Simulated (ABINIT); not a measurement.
# Calculated records

**Quasiparticle gap of Ca2Sn (Fm-3m) in ABINIT**

Symmetry: Fm-3m, No. 225, cubic system. Conventional cell: a = 7.561 Å, b = 7.561 Å, c = 7.561 Å, α = 90.00°, β = 90.00°, γ = 90.00°. Nearest to Ca lie 4 Sn at 3.27 Å. Nearest to Sn lie 8 Ca at 3.27 Å. Farther neighbours are not listed.

```xyz
3
Lattice="0.0000 3.7805 3.7805 3.7805 0.0000 3.7805 3.7805 3.7805 0.0000" Properties=species:S:1:pos:R:3 pbc="T T T"
Ca    5.6708    5.6708    5.6708
Ca    1.8903    1.8903    1.8903
Sn    0.0000    0.0000    0.0000
```

```yaml
method: RPA screening on PBEsol with spin-orbit coupling, plane waves, norm-conserving pseudopotentials (and 2 further levels or steps)
program: ABINIT 10.8.3
settings_of_one_run: cutoff 32 Ha, PseudoDojo fully relativistic 0.4 standard, norm-conserving, ngkpt (2, 2, 2), nband 140, ecuteps 3.6 Ha, shiftk (0, 0, 0), symchi 1, awtr 1, frequency ppm, 2×2×2 k-mesh
cost: 4 runs, 4.1 min in all on 4 MPI ranks of Arm Neoverse V2, shared host (the runs of this entry)
notes: The program’s warnings: Neglecting <n,k|[Vnl,iqr]|m,k> and nproc spkpt=  >= nkpt= * nsppol=. The cell and positions are those that the Materials Project relaxed with its own functionals (PBE, PBE+U or r2SCAN), kept fixed. Limits: mesh may overstate the screening; screening head approximate. Bands and cutoff are finite, so the gap is not at the basis limit. The miss can reach some tenths of an eV and take either sign; the mesh is an error of its own. The 2×2×2 mesh is coarse for this cell, which bears on the long-range parts of exchange and screening. The norm-conserving file of at least one element keeps a d shell over frozen s and p shells of the same row. Exchange with those shells is missing from the self-energy, an error of 0.3 to 0.9 eV in cases checked, whose sign depends on which edge lies on those atoms. The RPA ε∞ on this mesh reaches over 25; with a narrow direct gap a coarse mesh can overstate it, and the correction is then too small.
pbesol_gap: 0.52 eV, indirect
g0w0_gap_on_the_mesh: 0.99 eV
gw_settings: 2×2×2 mesh, 140 bands, screening to 98 eV, Godby-Needs plasmon pole
known_limits: not at the basis limit; exchange with frozen shells missing; mesh may overstate the screening; screening head approximate; coarse k mesh
```

G0W0 moves the gap on the mesh from 0.52 eV to 0.99 eV (+0.47 eV), with Z of 0.77 and 0.78 at the edges. Local fields lower the RPA ε∞ on this mesh from 46.98 to 36.77; a Γ-centred mesh this coarse tends to raise both, most where the direct gap is narrow, while a short band sum lowers them.

[Paths, hosts, dates, memory and timing lines, banners, echoed tables and standing remarks are left out of the program output.]

[Logs are printed without paths, hosts, clocks, repeated set-up lines and the standing remarks that a program may print on its own settings, such as how far it seeks lower states.]

[Runs of the session that timed out or met a known fault of the program may be left out.]

[Hosts, paths, dates, database ids (printed as entryN), source tags and the programs' standing remarks are cut or masked in the printed files.]

[G0W0 gaps are taken among the corrected bands and points alone; a level outside them can change the order at an edge.]

[Where the unnamed code stands beside ABINIT at settings called matched, ABINIT's density can come from a denser mesh and the files from another edition; pairs whose starting gaps differed by over 0.03 eV were left out, so agreement reads better than it is.]
